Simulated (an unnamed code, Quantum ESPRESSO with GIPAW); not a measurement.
# CaSO4·2H2O: recovering the 43Ca shift from two magnetic fields

The line of one Ca site of CaSO4·2H2O (atom 1; CaO8; site symmetry 2) is simulated from calculated parameters (GIPAW shift with PBEsol, against aqueous Ca2+; field gradient by the unnamed code). Under fast MAS the central transition of 43Ca (spin 7/2, |γ|/2π = 2.8689 MHz/T) has its centre of gravity at -31.35 ppm at 9.4 T and at -24.97 ppm at 16.4 T. The cell is the C2/c form of a database entry, atoms relaxed, static and at 0 K.

**Task.** Recover the isotropic shift and the quadrupolar product P_Q. What does that say of C_Q?

1. The centre of gravity is δ_cg = δ_iso − (3/40) F (P_Q/ν0)² × 10⁶, with F = [I(I+1) − 3/4]/[I²(2I−1)²] = 0.03401: a straight line in 1/ν0².

2. ν0 = 26.97 and 47.05 MHz, so 1/ν0² = 1.3750e-03 and 4.5173e-04 MHz⁻².

3. The slope is (-31.35 + 24.97) / (1.3750e-03 − 4.5173e-04) = -6.9101e+03 ppm MHz², and the intercept δ_iso = -24.97 − slope × 4.5173e-04 = -21.8 ppm.

4. P_Q = √(−slope / [(3/40) F × 10⁶]) = 1.65 MHz.

5. P_Q = |C_Q|√(1 + η²/3), so |C_Q| lies between 1.43 (η = 1) and 1.65 MHz (η = 0); the shape of the line settles η. The calculation has |C_Q| = 1.46 MHz, η_Q = 0.91 and δ_iso = -21.8 ppm. Reading the 9.4 T position as the shift would be off by -9.5 ppm.

Wall times in the study that this comes from, which may hold more runs than are used here (PBEsol, CaH4SO6, 24 atoms), on shared hosts:

| program | run | k-mesh | cutoff | hardware | wall time |
| --- | --- | --- | --- | --- | --- |
| unnamed code | SCF and fields at the nuclei | 3×3×4 | 420 eV | 4 threads of Arm Neoverse V1 | 6.1 s |

Each time is that of one step. Some steps read the files of earlier runs, which need not all be listed here.

[Hosts, paths, dates, database ids (printed as entryN), source tags and the programs' standing remarks are cut or masked in the printed files.]

[This study's Quantum ESPRESSO runs used a patched development version (8.0dev).]
